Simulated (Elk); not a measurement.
# Collinear magnetic orders of CaMnBi2 with Elk, part 2 of 2

A self-consistent run ends on one state, which hangs on the start. Several orders of CaMnBi2 are started in Elk and their energies compared.

Elk 11.2.3 (patched build); PBE; all-electron APW+lo, Dirac cores, scalar-relativistic bands.

So far. Step 2 (Run 1 (ferro ++)): After 27 cycles the largest moment stands at 3.86 μB.

### 3. Start 2: antiferro +-

Another pattern of signs weighs the neighbour shells otherwise.

The input, elk.in:

```
tasks
  0

xctype
  20

rgkmax
  7.0

nempty
  8

swidth
  0.001837

reducebf
  0.5

epsengy
  1e-05

maxscl
  100

lmaxi
  3

spinpol
  .true.

sppath
  './'

avec
  8.50376756082 0.00000000000 0.00000000000
  0.00000000000 8.50376756082 0.00000000000
  0.00000000000 0.00000000000 20.93816546085

atoms
  3
  'Ca.in'
  2
  0.0000000000 0.5000000000 0.7240000000   0.000000 0.000000 0.000000
  0.5000000000 0.0000000000 0.2760000000   0.000000 0.000000 0.000000
  'Mn.in'
  2
  0.0000000000 0.0000000000 0.0000000000   0.000000 0.000000 -0.175000
  0.5000000000 0.5000000000 0.0000000000   0.000000 0.000000 0.175000
  'Bi.in'
  4
  0.0000000000 0.0000000000 0.5000000000   0.000000 0.000000 0.000000
  0.5000000000 0.5000000000 0.5000000000   0.000000 0.000000 0.000000
  0.0000000000 0.5000000000 0.1615000000   0.000000 0.000000 0.000000
  0.5000000000 0.0000000000 0.8385000000   0.000000 0.000000 0.000000

ngridk
  8 8 4
```

Run with:

```sh
$ OMP_NUM_THREADS=4 elk
```

Numbers of over 12 decimals in the logs are rounded to 6 here.

What it wrote:

```text
Warning(init1): few empty states an atom for a second variation :    8.000000000
 they are its basis, with spin, DFT+U, afieldc (12 by default), in Hartree-Fock and RDMFT; 30 and more for pressures
Warning(gndstate): the lowest level lies among the core levels :   -2.785665687      -2.888985216
 is it the species file's wish, or a core state in the basis a second time?
Warning(gndstate): core states of species 3 leak from the muffin-tin :   0.6882974465E-03

--- INFO.OUT ---
┌─────────────────────────┐
│ Elk code version 11.2.3 │
└─────────────────────────┘

All units are atomic (Hartree, Bohr, etc.)

┌─────────────────────────────────────────────────┐
│ Ground-state run starting from atomic densities │
└─────────────────────────────────────────────────┘

Lattice vectors :
   8.503767561       0.000000000       0.000000000
   0.000000000       8.503767561       0.000000000
   0.000000000       0.000000000       20.93816546

Species : 1 (Ca)
 parameters loaded from : Ca.in
 name : calcium
 nuclear charge    :   -20.00000000
 electronic charge :    20.00000000
 atomic mass :    73057.72475
 muffin-tin radius :    2.400000000
 number of radial points in muffin-tin :    993
 inner part over the whole radius :   0.9970789793E-02
 number on inner part of muffin-tin    :    698
 approximate nuclear radius :   0.6614485811E-04
 number of mesh points to nuclear radius :    321
 atomic positions (lattice), magnetic fields (Cartesian) :
  1 :   0.25000000  0.25000000  0.22400000    0.00000000  0.00000000  0.00000000
  2 :  -0.25000000 -0.25000000 -0.22400000    0.00000000  0.00000000  0.00000000

Species : 2 (Mn)
 parameters loaded from : Mn.in
 name : manganese
 nuclear charge    :   -25.00000000
 electronic charge :    25.00000000
 atomic mass :    100145.9370
 muffin-tin radius :    2.400000000
 number of radial points in muffin-tin :    993
 inner part over the whole radius :   0.9953723401E-02
 number on inner part of muffin-tin    :    700
 approximate nuclear radius :   0.7074591925E-04
 number of mesh points to nuclear radius :    330
 atomic positions (lattice), magnetic fields (Cartesian) :
  1 :   0.25000000 -0.25000000  0.50000000    0.00000000  0.00000000 -0.17500000
  2 :  -0.25000000  0.25000000  0.50000000    0.00000000  0.00000000  0.17500000

Species : 3 (Bi)
 parameters loaded from : Bi.in
 name : bismuth
 nuclear charge    :   -83.00000000
 electronic charge :    83.00000000
 atomic mass :    380947.9285
 muffin-tin radius :    2.800000000
 number of radial points in muffin-tin :   1393
 inner part over the whole radius :   0.9976520004E-02
 number on inner part of muffin-tin    :   1001
 approximate nuclear radius :   0.1052171418E-03
 number of mesh points to nuclear radius :    526
 atomic positions (lattice), magnetic fields (Cartesian) :
  1 :   0.25000000 -0.25000000  0.00000000    0.00000000  0.00000000  0.00000000
  2 :  -0.25000000  0.25000000  0.00000000    0.00000000  0.00000000  0.00000000
  3 :   0.25000000  0.25000000 -0.33850000    0.00000000  0.00000000  0.00000000
  4 :  -0.25000000 -0.25000000  0.33850000    0.00000000  0.00000000  0.00000000

Total number of atoms per unit cell :    8
Total muffin-tin volume :    599.4326335
 ratio of muffin-tin to unit cell volume :   0.3958940671

Spin treatment :
 spin-polarised
 global magnetic field (Cartesian) :    0.000000000       0.000000000       0.000000000
 collinear magnetisation in z-direction

Number of Bravais lattice symmetries :   16
Number of crystal symmetries         :   16
Crystal has inversion symmetry
Real symmetric eigensolver will be used

k-point grid :      8     8     4
k-point offset :    0.000000000       0.000000000       0.000000000
k-point set is reduced with full crystal symmetry group
Total number of k-points :       45

Muffin-tin radius times maximum |G+k| :    7.000000000
 using average radius
Maximum |G+k| for APW functions       :    2.692307692
Maximum (1/2)|G+k|²                   :    3.624260355
Maximum |G| for potential and density :    12.00000000
Constant for pseudocharge density :    8
 order of it for each species :   15  15  15
 order of it for pair densities of each species (exact exchange by exxq0 0: 15) :    8   8  11
Radial integration step length :    1

G-vector grid sizes :     35    35    80
Number of G-vectors :    44075

Maximum angular momentum used for
 APW functions            :    8
 outer part of muffin-tin :    6
 inner part of muffin-tin :    3

Number of empty states         :     64
Total number of valence states :    240
Total number of core states    :    312

Third-order local-orbitals added for an l without core states : T
Total number of local-orbitals :    122

Exchange-correlation functional :     20     0     0
 Perdew-Burke-Ernzerhof, Phys. Rev. Lett. 77, 3865 (1996)
 gradient requirement :    1
 generalised gradient approximation (GGA)

Smearing type :    3
 Fermi-Dirac
Smearing width :   0.1837000000E-02
Effective electronic temperature (K) :    580.0787206

Mixing type :    3
 Broyden mixing, J. Phys. A: Math. Gen. 17, L317 (1984)

Kohn-Sham potential initialised from atomic data

┌──────────────────────────────┐
│ Self-consistent loop started │
└──────────────────────────────┘

┌─────────────────┐
│ Loop number : 1 │
└─────────────────┘

Energies :
 Fermi                       :     0.80264554202561E-01
 sum of occupied eigenvalues :     -55683.032679202
 electron kinetic            :      104709.53168386
 core electron kinetic       :      103784.89867587
 Coulomb                     :     -192941.03089476
 Coulomb potential           :     -158050.71839307
 nuclear-nuclear             :     -6392.5709091190
 electron-nuclear            :     -215153.31031256
 Hartree                     :      28604.850326924
 Madelung                    :     -113915.67169822
 xc potential                :     -2341.6180958054
 xc effective B-field        :    -0.214472
 external B-field            :      0.000000
 exchange                    :     -1748.8702537930
 correlation                 :     -24.393772158296
 electron entropic           :    -0.28411910453232E-02
 total energy                :     -90004.766078040
 (external B-field energy excluded from total)

Density of states at Fermi energy :    268.6372131
 (states/Hartree/unit cell)

Estimated indirect band gap :   0.9167906863E-04
 from k-point 21 to k-point 27
Estimated direct band gap   :   0.3165776736E-02
 at k-point 38

Charges :
 core                        :    312.0000000
 valence                     :    110.0000000
 interstitial                :    12.21342189
 muffin-tins (core leakage)
  species : 1 (Ca)
   atom 1                    :    18.09243751     ( -0.1990219705E-06)
   atom 2                    :    18.09243751     ( -0.1990219705E-06)
  species : 2 (Mn)
   atom 1                    :    24.78677624     ( -0.2246777893E-06)
   atom 2                    :    24.78677624     ( -0.2246777893E-06)
  species : 3 (Bi)
   atom 1                    :    80.92683582     (  0.7087414231E-03)
   atom 2                    :    80.92683582     (  0.7087414231E-03)
   atom 3                    :    81.08723949     (  0.7157471499E-03)
   atom 4                    :    81.08723949     (  0.7157471499E-03)
 total in muffin-tins        :    409.7865781
 total calculated charge     :    421.9963099
 total charge                :    422.0000000
 error                       :   0.3690056441E-02

Moments :
 interstitial                :  -0.3297679945E-17
 muffin-tins
  species : 1 (Ca)
   atom 1                    :  -0.9153125990E-20
   atom 2                    :   0.9153125990E-20
  species : 2 (Mn)
   atom 1                    :    2.445688563
   atom 2                    :   -2.445688563
  species : 3 (Bi)
   atom 1                    :  -0.7386041209E-02
   atom 2                    :   0.7386041209E-02
   atom 3                    :  -0.6617857293E-19
   atom 4                    :   0.6617857293E-19
 total in muffin-tins        :   0.4432218481E-15
 total moment                :   0.4399241682E-15

[... earlier loops left out ...]

┌──────────────────┐
│ Loop number : 22 │
└──────────────────┘

Energies :
 Fermi                       :     0.209586
 sum of occupied eigenvalues :     -55643.880187534
 electron kinetic            :      104702.94286117
 core electron kinetic       :      103782.32448909
 Coulomb                     :     -192935.26128018
 Coulomb potential           :     -158029.57540141
 nuclear-nuclear             :     -6392.5709091190
 electron-nuclear            :     -215161.54210740
 Hartree                     :      28618.851736346
 Madelung                    :     -113920.47357947
 xc potential                :     -2316.6893919142
 xc effective B-field        :    -0.558256
 external B-field            :      0.000000
 exchange                    :     -1747.6979632341
 correlation                 :     -24.361058600008
 electron entropic           :    -0.46687962401635E-03
 total energy                :     -90004.377907717
 (external B-field energy excluded from total)

Density of states at Fermi energy :    42.16436171
 (states/Hartree/unit cell)

Estimated indirect band gap :   0.8088935388E-03
 from k-point 2 to k-point 17
Estimated direct band gap   :   0.7283707683E-02
 at k-point 1

Charges :
 core                        :    312.0000000
 valence                     :    110.0000000
 interstitial                :    13.10935960
 muffin-tins (core leakage)
  species : 1 (Ca)
   atom 1                    :    18.13671433     ( -0.1988417075E-06)
   atom 2                    :    18.13671433     ( -0.1988417075E-06)
  species : 2 (Mn)
   atom 1                    :    23.53608868     ( -0.2246774198E-06)
   atom 2                    :    23.53608868     ( -0.2246774198E-06)
  species : 3 (Bi)
   atom 1                    :    81.33117075     (  0.6833811719E-03)
   atom 2                    :    81.33117075     (  0.6833811719E-03)
   atom 3                    :    81.44134644     (  0.6882974465E-03)
   atom 4                    :    81.44134644     (  0.6882974465E-03)
 total in muffin-tins        :    408.8906404
 total calculated charge     :    421.9965271
 total charge                :    422.0000000
 error                       :   0.3472947905E-02

Moments :
 interstitial                :   0.1369681295E-16
 muffin-tins
  species : 1 (Ca)
   atom 1                    :  -0.2079067098E-19
   atom 2                    :   0.2079067098E-19
  species : 2 (Mn)
   atom 1                    :    3.876861800
   atom 2                    :   -3.876861800
  species : 3 (Bi)
   atom 1                    :  -0.8239758013E-02
   atom 2                    :   0.8239758013E-02
   atom 3                    :  -0.8441998601E-20
   atom 4                    :   0.8441998601E-20
 total in muffin-tins        :   0.8847089727E-15
 total moment                :   0.8984057857E-15

┌──────────────────────────────┐
│ Self-consistent loop stopped │
└──────────────────────────────┘

Warning : the lowest level lies among the core levels :   -2.785665687      -2.888985216

Warning : core states of species 3 leak from the muffin-tin :   0.6882974465E-03

Wrote STATE.OUT
```

It took 17 min on 4 threads of Arm Neoverse V2, shared host; peak memory 0.85 GiB.

Spin moment in the muffin-tin sphere by atom:

```csv
atom,spin moment in the muffin-tin sphere (μB)
Ca1,0.00
Ca2,0.00
Mn3,3.88
Mn4,-3.88
Bi5,-0.01
Bi6,0.01
Bi7,0.00
Bi8,0.00
```

This step gave:

```yaml
density_of_states_at_the_fermi_level: 1.550 states/eV/cell
moment_between_the_spheres: 0 μB
magnetization: 0 μB
final_state: antiferromagnetic
```

It lies 278 meV a seeded atom under the first start, and its largest moment is 3.88 μB against 3.86 μB.

### 4. Start 3: no spin polarisation

A run without seeds gives the energy of the state without moments.

Changes to elk.in since step 3:

```diff
@@ -15,5 +15,2 @@
 
-reducebf
-  0.5
-
 epsengy
@@ -26,5 +23,2 @@
   3
-
-spinpol
-  .true.
 
@@ -46,4 +40,4 @@
   2
-  0.0000000000 0.0000000000 0.0000000000   0.000000 0.000000 -0.175000
-  0.5000000000 0.5000000000 0.0000000000   0.000000 0.000000 0.175000
+  0.0000000000 0.0000000000 0.0000000000   0.000000 0.000000 0.000000
+  0.5000000000 0.5000000000 0.0000000000   0.000000 0.000000 0.000000
   'Bi.in'
```

Run with:

```sh
$ OMP_NUM_THREADS=4 elk
```

What it wrote:

```text
Warning(gndstate): core states of species 3 leak from the muffin-tin :   0.6834285979E-03

--- INFO.OUT ---
┌─────────────────────────┐
│ Elk code version 11.2.3 │
└─────────────────────────┘

All units are atomic (Hartree, Bohr, etc.)

┌─────────────────────────────────────────────────┐
│ Ground-state run starting from atomic densities │
└─────────────────────────────────────────────────┘

Lattice vectors :
   8.503767561       0.000000000       0.000000000
   0.000000000       8.503767561       0.000000000
[...]
atom 2                    :    81.33170810     (  0.6834285979E-03)
   atom 3                    :    81.35705914     (  0.6822810318E-03)
   atom 4                    :    81.35705914     (  0.6822810318E-03)
 total in muffin-tins        :    408.8409612
 total calculated charge     :    421.9965082
 total charge                :    422.0000000
 error                       :   0.3491768061E-02

┌──────────────────────────────┐
│ Self-consistent loop stopped │
└──────────────────────────────┘

Warning : core states of species 3 leak from the muffin-tin :   0.6834285979E-03

Wrote STATE.OUT

[key lines of the parts left out:]
total energy                :     -90004.268337222
```

Elapsed: 2 min, on 4 threads; peak memory 0.52 GiB; 7.7 min of CPU time.

Numbers from this step:

| Quantity | Value |
| --- | --- |
| density of states at the Fermi level | 14.20 states/eV/cell |
| final state | non-magnetic (no spin polarisation) |

It lies 1213 meV a seeded atom over the first start.

### 5. Ranking

These are free energies at a smearing of 0.05 eV, so its entropy term is in the differences. They are divided by the number of seeded atoms, so that cells of unlike size compare.

Orders:

```csv
start,final state,typed order kept,energy over the lowest (meV a seeded atom),largest sphere moment (μB),net moment (μB a primitive cell),DOS at the Fermi level (states/eV a primitive cell),mesh matched,CPU time (s)
ferro ++,ferromagnetic,yes,278,3.859,8.092,5.954,yes,4713
antiferro +-,antiferromagnetic,yes,0,3.877,0,1.55,yes,3798
no spin polarisation,non-magnetic,-,1491,0,0,14.2,yes,462.8
```

### 6. Results

```yaml
lowest_state_found: antiferromagnetic (typed antiferro +-)
largest_site_moment: 3.88 μB
next_state: ferromagnetic, 278 meV a seeded atom higher
energy_gained_by_spin_polarisation: 1491 meV a seeded atom
```

What this shows: The lowest state found is antiferromagnetic, reached from the start antiferro +-, with moments up to 3.88 μB. The next state costs 278 meV a seeded atom. Forming the largest moments gains far more than ordering them, so they should outlast the ordering temperature. Only 3 starts are shown; other collinear patterns, canted and longer-period orders are not.

[Logs and program files are shortened in this print: banners, set-up blocks, solver, clock and traceback lines can be left out without a mark of their own.]

[Logs are printed without paths, hosts, clocks, repeated set-up lines and the standing remarks that a program may print on its own settings, such as how far it seeks lower states.]

[Hosts, paths, dates, database ids (printed as entryN), source tags and the programs' standing remarks are cut or masked in the printed files.]

[Where a cell is said to come from a database of computed structures, the database is the Materials Project.]
